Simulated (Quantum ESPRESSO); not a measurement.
# Angle-resolved view of monolayer T-PtS2, strain +3 %, part 2 of 3

How far below the vacuum do the levels of monolayer T-PtS2, strain +3 % lie, and where along the normal do they sit? Spin–orbit coupling is left out of the bands unless a step names it.

Quantum ESPRESSO 7.5; DFT, PBEsol, plane waves, ultrasoft GBRV pseudopotentials, scalar-relativistic.

So far, gap on the k-mesh (eV): step 2 (relaxation) 1.84.

## (3) Self-consistent run

The self-consistent run comes first.

Input file scf.in:

```
&control
  calculation = 'scf'
  prefix = 'pes'
  outdir = './tmp'
  pseudo_dir = './pp'
  tprnfor = .true.
/
&system
  ibrav = 0
  nat = 3
  ntyp = 2
  ecutwfc = 40.0
  ecutrho = 200.0
  occupations = 'smearing'
  nbnd = 22
  smearing = 'fd'
  degauss = 0.00147
/
&electrons
  conv_thr = 1.8e-08
  mixing_beta = 0.3
  electron_maxstep = 120
  mixing_mode = 'local-TF'
/
ATOMIC_SPECIES
S 32.0600 s_pbesol_v1.4.uspp.F.UPF
Pt 195.0840 pt_pbesol_v1.4.uspp.F.UPF
CELL_PARAMETERS angstrom
 3.649496020 0.000000000 0.000000000
 -1.824748010 3.160554790 0.000000000
 0.000000000 0.000000000 17.287615190
ATOMIC_POSITIONS crystal
S 0.333333510 0.666667010 0.566163410
Pt 0.000000000 0.000000000 0.500000000
S 0.666666720 0.333333450 0.433836590
K_POINTS automatic
12 12 1 0 0 0
```

Launch:

```console
OMP_NUM_THREADS=1 mpirun -n 4 pw.x -nk 4 -in scf.in > scf.out
```

The program printed:

```text
[banner, memory and clock lines left out]
Program PWSCF v.7.5 starts

          URL

     Message from routine setup:
     using ibrav=0 with symmetry is DISCOURAGED, use correct ibrav instead

     G-vector sticks info

     bravais-lattice index     =            0
     lattice parameter (alat)  =       6.8965  a.u.
     unit-cell volume          =    1345.6370 (a.u.)^3
     number of atoms/cell      =            3
     number of atomic types    =            2
     number of electrons       =        28.00
     number of Kohn-Sham states=           22
     kinetic-energy cutoff     =      40.0000  Ry
     charge density cutoff     =     200.0000  Ry
     scf convergence threshold =      1.8E-08
     mixing beta               =       0.3000
     number of iterations used =            8  local-TF  mixing
     Exchange-correlation= SLA  PW   PSX  PSC
                           (   1   4  10   8   0   0   0)

     celldm(1)=   6.896548  celldm(2)=   0.000000  celldm(3)=   0.000000
     celldm(4)=   0.000000  celldm(5)=   0.000000  celldm(6)=   0.000000

     crystal axes: (cart. coord. in units of alat)
               a(1) = (   1.000000   0.000000   0.000000 )
               a(2) = (  -0.500000   0.866025   0.000000 )
               a(3) = (   0.000000   0.000000   4.736987 )

     reciprocal axes: (cart. coord. in units 2 pi/alat)
               b(1) = (  1.000000  0.577351 -0.000000 )
               b(2) = (  0.000000  1.154701  0.000000 )
               b(3) = (  0.000000 -0.000000  0.211105 )

     PseudoPot. # 1 for S  read from file:
     ./pp/s_pbesol_v1.4.uspp.F.UPF
     Pseudo is Ultrasoft + core correction, Zval =  6.0
     Generated by new atomic code, or converted to UPF format
     Using radial grid of  907 points,  6 beta functions with:
                l(1) =   0
                l(2) =   0
                l(3) =   1
                l(4) =   1
                l(5) =   2
                l(6) =   2
     Q(r) pseudized with  8 coefficients,  rinner =    1.300   1.300   1.300
                                                       1.300   1.300

     PseudoPot. # 2 for Pt read from file:
     ./pp/pt_pbesol_v1.4.uspp.F.UPF
     Pseudo is Ultrasoft + core correction, Zval = 16.0
     Generated by new atomic code, or converted to UPF format
     Using radial grid of  985 points,  6 beta functions with:
                l(1) =   0
                l(2) =   0
                l(3) =   1
                l(4) =   1
                l(5) =   2
                l(6) =   2
     Q(r) pseudized with  8 coefficients,  rinner =    1.300   1.300   1.300
                                                       1.300   1.300

     atomic species   valence    mass     pseudopotential
     S                 6.00    32.06000     S ( 1.00)
     Pt               16.00   195.08400     Pt( 1.00)

     12 Sym. Ops., with inversion, found

   Cartesian axes

     site n.     atom                  positions (alat units)
         1        S      tau(   1) = (   0.0000000   0.5773503   2.6819087  )
         2        Pt     tau(   2) = (   0.0000000   0.0000000   2.3684935  )
         3        S      tau(   3) = (   0.5000000   0.2886751   2.0550783  )

     number of k points=    19  Fermi-Dirac smearing, width (Ry)=  0.0015
                       cart. coord. in units 2pi/alat
        k(    1) = (   0.0000000   0.0000000   0.0000000), wk =   0.0138889
        k(    2) = (   0.0000000   0.0962251   0.0000000), wk =   0.0833333
        k(    3) = (   0.0000000   0.1924502   0.0000000), wk =   0.0833333
        k(    4) = (   0.0000000   0.2886753   0.0000000), wk =   0.0833333
        k(    5) = (   0.0000000   0.3849004   0.0000000), wk =   0.0833333
        k(    6) = (   0.0000000   0.4811254   0.0000000), wk =   0.0833333
        k(    7) = (   0.0000000  -0.5773505   0.0000000), wk =   0.0416667
        k(    8) = (   0.0833333   0.1443376   0.0000000), wk =   0.0833333
        k(    9) = (   0.0833333   0.2405627   0.0000000), wk =   0.1666667
        k(   10) = (   0.0833333   0.3367878   0.0000000), wk =   0.1666667
        k(   11) = (   0.0833333   0.4330129   0.0000000), wk =   0.1666667
        k(   12) = (   0.0833333   0.5292380   0.0000000), wk =   0.1666667
        k(   13) = (   0.1666667   0.2886753   0.0000000), wk =   0.0833333
        k(   14) = (   0.1666667   0.3849004   0.0000000), wk =   0.1666667
        k(   15) = (   0.1666667   0.4811254   0.0000000), wk =   0.1666667
        k(   16) = (   0.1666667   0.5773505   0.0000000), wk =   0.0833333
        k(   17) = (   0.2500000   0.4330129   0.0000000), wk =   0.0833333
        k(   18) = (   0.2500000   0.5292380   0.0000000), wk =   0.1666667
        k(   19) = (   0.3333333   0.5773505   0.0000000), wk =   0.0277778

     Dense  grid:    64323 G-vectors     FFT dimensions: (  32,  32, 150)

     Smooth grid:    45947 G-vectors     FFT dimensions: (  27,  27, 135)

     Initial potential from superposition of free atoms

     starting charge      27.4999, renormalised to      28.0000

     negative rho (up, down):  1.812E-01 0.000E+00
     Starting wfcs are   20 randomized atomic wfcs +    2 random wfcs

     per-process dynamical memory:    53.4 Mb

     Self-consistent Calculation

     iteration #  1     ecut=    40.00 Ry     beta= 0.30
     Davidson diagonalization with overlap
     ethr =  1.00E-02,  avg # of iterations =  9.3

     negative rho (up, down):  1.715E-01 0.000E+00

     total energy              =    -258.77867781 Ry
     estimated scf accuracy    <       2.42910829 Ry

     iteration #  2     ecut=    40.00 Ry     beta= 0.30
     Davidson diagonalization with overlap
     ethr =  8.68E-03,  avg # of iterations =  1.0

     negative rho (up, down):  1.667E-01 0.000E+00

     total energy              =    -258.46285368 Ry
     estimated scf accuracy    <       0.97171050 Ry

     iteration #  3     ecut=    40.00 Ry     beta= 0.30
     Davidson diagonalization with overlap
     ethr =  3.47E-03,  avg # of iterations =  2.0

     negative rho (up, down):  1.779E-01 0.000E+00

     total energy              =    -258.64947853 Ry
     estimated scf accuracy    <       0.02749578 Ry

     iteration #  4     ecut=    40.00 Ry     beta= 0.30
     Davidson diagonalization with overlap
     ethr =  9.82E-05,  avg # of iterations =  7.8

     negative rho (up, down):  1.895E-01 0.000E+00

     total energy              =    -258.65635218 Ry
     estimated scf accuracy    <       0.01500423 Ry

     iteration #  5     ecut=    40.00 Ry     beta= 0.30
     Davidson diagonalization with overlap
     ethr =  5.36E-05,  avg # of iterations =  1.4

[...]
ethr =  5.29E-06,  avg # of iterations =  6.6

     negative rho (up, down):  1.814E-01 0.000E+00

     total energy              =    -258.65641313 Ry
     estimated scf accuracy    <       0.00029753 Ry

     iteration #  8     ecut=    40.00 Ry     beta= 0.30
     Davidson diagonalization with overlap
     ethr =  1.06E-06,  avg # of iterations =  5.4

     negative rho (up, down):  1.756E-01 0.000E+00

     total energy              =    -258.65610015 Ry
     estimated scf accuracy    <       0.00061547 Ry

     iteration #  9     ecut=    40.00 Ry     beta= 0.30
     Davidson diagonalization with overlap
     ethr =  1.06E-06,  avg # of iterations =  8.7

     negative rho (up, down):  1.731E-01 0.000E+00

     total energy              =    -258.65612989 Ry
     estimated scf accuracy    <       0.00002893 Ry

     iteration # 10     ecut=    40.00 Ry     beta= 0.30
     Davidson diagonalization with overlap
     ethr =  1.03E-07,  avg # of iterations =  7.4

     negative rho (up, down):  1.713E-01 0.000E+00

     total energy              =    -258.65606113 Ry
     estimated scf accuracy    <       0.00023015 Ry

     iteration # 11     ecut=    40.00 Ry     beta= 0.30
     Davidson diagonalization with overlap
     ethr =  1.03E-07,  avg # of iterations =  7.6

     negative rho (up, down):  1.713E-01 0.000E+00

     total energy              =    -258.65609342 Ry
     estimated scf accuracy    <       0.00000189 Ry

     iteration # 12     ecut=    40.00 Ry     beta= 0.30
     Davidson diagonalization with overlap
     ethr =  6.76E-09,  avg # of iterations =  2.2

     negative rho (up, down):  1.713E-01 0.000E+00

     total energy              =    -258.65609341 Ry
     estimated scf accuracy    <       0.00000165 Ry

     iteration # 13     ecut=    40.00 Ry     beta= 0.30
     Davidson diagonalization with overlap
     ethr =  5.88E-09,  avg # of iterations =  1.7

     negative rho (up, down):  1.713E-01 0.000E+00

     total energy              =    -258.65609347 Ry
     estimated scf accuracy    <       0.00000024 Ry

     iteration # 14     ecut=    40.00 Ry     beta= 0.30
     Davidson diagonalization with overlap
     ethr =  8.69E-10,  avg # of iterations =  3.1

     negative rho (up, down):  1.713E-01 0.000E+00

     total energy              =    -258.65609359 Ry
     estimated scf accuracy    <       0.00000003 Ry

     iteration # 15     ecut=    40.00 Ry     beta= 0.30
     Davidson diagonalization with overlap
     ethr =  1.19E-10,  avg # of iterations =  2.1

     negative rho (up, down):  1.713E-01 0.000E+00

     End of self-consistent calculation

          k = 0.0000 0.0000 0.0000 (  5687 PWs)   bands (ev):

   -54.8251 -54.8250 -54.6087 -16.0425 -13.4805  -7.7540  -7.7540  -6.9042
    -4.8412  -4.8412  -2.5215  -2.4952  -2.3714  -2.3714   1.2871   1.2871
     3.4095   3.7332   4.2499   4.2651   5.6389   6.1128

          k = 0.0000 0.0962 0.0000 (  5676 PWs)   bands (ev):

   -54.8261 -54.8253 -54.6085 -15.9582 -13.5169  -7.7147  -7.6958  -6.8374
    -4.9728  -4.9149  -3.0788  -2.3487  -2.3403  -2.0374   0.8565   1.1626
     3.6065   3.9895   4.4033   4.4925   5.5666   6.1611

          k = 0.0000 0.1925 0.0000 (  5702 PWs)   bands (ev):

   -54.8290 -54.8260 -54.6082 -15.7154 -13.6154  -7.5978  -7.5344  -6.6605
    -5.3812  -5.0723  -3.6514  -2.3510  -2.0229  -1.9777   0.0845   0.9380
     4.0608   4.3941   4.5719   4.8754   5.6331   6.3412

          k = 0.0000 0.2887 0.0000 (  5730 PWs)   bands (ev):

   -54.8328 -54.8270 -54.6077 -15.3465 -13.7488  -7.4497  -7.3137  -6.5471
    -5.8284  -5.1840  -3.9639  -2.5834  -2.3472  -1.8915  -0.2669   0.8464
     4.0204   4.6686   4.9186   5.4840   6.1904   6.6661

          k = 0.0000 0.3849 0.0000 (  5728 PWs)   bands (ev):

   -54.8367 -54.8280 -54.6072 -14.9152 -13.8858  -7.6122  -7.1115  -6.5890
    -5.7014  -5.1230  -4.0741  -3.0665  -3.0615  -2.2092   0.0596   0.9241
     3.6641   5.2972   5.4940   5.8211   6.4752   7.2402

          k = 0.0000 0.4811 0.0000 (  5766 PWs)   bands (ev):

   -54.8395 -54.8288 -54.6069 -14.5270 -14.0052  -8.0948  -6.9955  -6.2245
    -5.5094  -4.8170  -4.1294  -3.6830  -3.5946  -2.7285   0.5008   1.0455
     3.5917   5.0554   6.2207   6.3638   7.1884   7.6227

          k = 0.0000-0.5774 0.0000 (  5774 PWs)   bands (ev):

   -54.8405 -54.8290 -54.6068 -14.3403 -14.0779  -8.3133  -6.9632  -5.8144
    -5.6615  -4.3065  -4.3005  -4.2372  -3.5543  -3.0976   0.6888   1.0987
     3.6336   4.8109   6.5930   7.0475   7.5366   7.5472

          k = 0.0833 0.1443 0.0000 (  5711 PWs)   bands (ev):

   -54.8280 -54.8259 -54.6083 -15.7946 -13.5842  -7.6341  -7.5877  -6.7147
    -5.1560  -5.1239  -3.5280  -2.3207  -2.1095  -1.9590   0.3544   0.8893
     3.9315   4.2826   4.6951   4.9175   5.3291   6.2711

          k = 0.0833 0.2406 0.0000 (  5725 PWs)   bands (ev):

[...]
4.4184   4.5869   4.7594   5.2977   5.7745   6.5087

          k = 0.0833 0.3368 0.0000 (  5754 PWs)   bands (ev):

[...]
4.1003   5.0859   5.2401   5.8950   6.3251   7.0194

          k = 0.0833 0.4330 0.0000 (  5768 PWs)   bands (ev):

[...]
3.8421   5.4745   5.8831   6.1595   6.8554   7.4798

          k = 0.0833 0.5292 0.0000 (  5756 PWs)   bands (ev):

[...]
3.8035   5.2085   6.5619   6.8397   7.5001   7.5156

          k = 0.1667 0.2887 0.0000 (  5749 PWs)   bands (ev):

[...]
4.7287   5.0067   5.0071   5.9077   6.0377   6.9405

          k = 0.1667 0.3849 0.0000 (  5775 PWs)   bands (ev):

[...]
4.4955   5.4387   5.6915   6.5359   6.6904   7.2151

          k = 0.1667 0.4811 0.0000 (  5769 PWs)   bands (ev):

[...]
4.3188   5.8416   6.3985   6.7643   7.2790   7.7190

          k = 0.1667 0.5774 0.0000 (  5753 PWs)   bands (ev):

   -54.8393 -54.8314 -54.6066 -14.2261 -14.0929  -8.0435  -7.0496  -6.1504
    -5.5249  -5.2777  -4.3200  -4.1483  -2.9789  -2.7626   0.4393   0.5410
     4.2804   5.8885   6.9728   7.0921   7.1524   7.9056

          k = 0.2500 0.4330 0.0000 (  5769 PWs)   bands (ev):

   -54.8377 -54.8319 -54.6067 -14.4136 -14.0124  -7.5662  -7.0857  -6.7054
    -5.5715  -5.4667  -4.2752  -3.6868  -3.1814  -2.1732   0.0704   0.4728
     4.7823   5.6969   6.4274   7.2045   7.2470   7.4438

          k = 0.2500 0.5292 0.0000 (  5760 PWs)   bands (ev):

   -54.8378 -54.8335 -54.6066 -14.1827 -14.0764  -7.7163  -7.0907  -6.7384
    -5.4310  -5.3864  -4.4070  -3.9804  -2.9941  -2.5099   0.1523   0.4120
     4.8208   6.3642   6.9131   7.1646   7.6109   7.8916

          k = 0.3333 0.5774 0.0000 (  5733 PWs)   bands (ev):

   -54.8360 -54.8360 -54.6065 -14.0972 -14.0972  -7.5043  -7.1053  -7.1053
    -5.3565  -5.3565  -4.4882  -3.9978  -2.7405  -2.7405   0.2193   0.2193
     5.0302   7.0820   7.1698   7.1698   7.2232   7.9491

     the Fermi energy is    -0.7369 ev

!    total energy              =    -258.65609361 Ry
     estimated scf accuracy    <          4.5E-09 Ry
     smearing contrib. (-TS)   =      -0.00000000 Ry
     internal energy E=F+TS    =    -258.65609361 Ry

     The total energy is F=E-TS. E is the sum of the following terms:
     one-electron contribution =    -929.62171038 Ry
     hartree contribution      =     467.70588288 Ry
     xc contribution           =     -73.25787313 Ry
     ewald contribution        =     276.51760702 Ry

     convergence has been achieved in  15 iterations

     negative rho (up, down):  1.713E-01 0.000E+00

     Forces acting on atoms (cartesian axes, Ry/au):

     atom    1 type  1   force =     0.00000000    0.00000000    0.00307108
     atom    2 type  2   force =     0.00000000    0.00000000    0.00000000
     atom    3 type  1   force =     0.00000000   -0.00000000   -0.00307108

     Total force =     0.004343     Total SCF correction =     0.000080

     XML data file, charge density, pseudopotentials, collected wavefunctions

                                        0.00s GPU  (     380 calls)
```

Wall time 29 s (4 MPI ranks of Arm Neoverse V1, shared host).

This step gave:

```
free energy       : -3519.1954 eV
Fermi energy      : -0.7369 eV
gap on the k-mesh : 1.531 eV
```

## (4) Planar potential and vacuum level

pp.x writes the bare plus Hartree potential and average.x takes its planar mean, whose flat part in the vacuum is the vacuum level.

Input file pp.in:

```
&inputpp
  prefix = 'pes'
  outdir = './tmp'
  filplot = 'v.dat'
  plot_num = 11
/
```

Input file average.in:

```
1
v.dat
1.0
400
3
3.779
```

Launch:

```console
OMP_NUM_THREADS=1 pp.x -in pp.in > pp.out
OMP_NUM_THREADS=1 average.x < average.in > average.out
```

The program printed:

```text
[banner, memory and clock lines left out]
Program POST-PROC v.7.5 starts

          URL

     ./tmp/pes.save/

     IMPORTANT: XC functional enforced from input :
     Exchange-correlation= PBESOL
                           (   1   4  10   8   0   0   0)
     Any further DFT definition will be discarded
     Please, verify this is what you really want

     G-vector sticks info

     negative rho (up, down):  1.713E-01 0.000E+00

     Calling punch_plot, plot_num =  11
     Writing data to file  v.dat
     Message from routine chdens:
     namelist plot not found or invalid, exiting
```

Run time: 2 s. Hardware: 1 MPI rank.

Numbers from this step:

```yaml
ionisation_potential_upper_face: 6.261 eV
upper_vacuum_level_less_the_lowest_empty_level_kohn_sham_affinity: 4.730 eV
ionisation_potential_lower_face: 6.261 eV
```

From the valence-band maximum. Table of planar mean, electrostatic potential by z:

```tsv
z (Å)	planar mean, electrostatic potential (eV)
0.0	6.26
0.5	6.26
1.0	6.26
1.5	6.26
2.0	6.26
2.5	6.26
3.0	6.26
3.5	6.26
4.0	6.26
4.5	6.26
5.0	6.24
5.5	6.18
6.0	5.88
6.5	4.45
7.0	-1.83
7.5	-9.88
8.0	-9.57
8.5	-13.6
9.0	-12.1
9.5	-9.61
10.0	-7.58
10.5	1.91
11.0	5.33
11.5	6.06
12.0	6.22
12.5	6.25
13.0	6.26
13.5	6.26
14.0	6.26
14.5	6.26
15.0	6.26
15.5	6.26
16.0	6.26
16.5	6.26
17.0	6.26
```

(Continued in part 3 of 3.)

[Logs are printed without paths, hosts, clocks, repeated set-up lines and the standing remarks that a program may print on its own settings, such as how far it seeks lower states.]

[Hosts, paths, dates, database ids (printed as entryN), source tags and the programs' standing remarks are cut or masked in the printed files.]

[Maps of the electrostatic potential energy from the unnamed code leave out the sawtooth potential of an applied field or a dipole correction, so their vacuum need not be flat; work functions include it.]
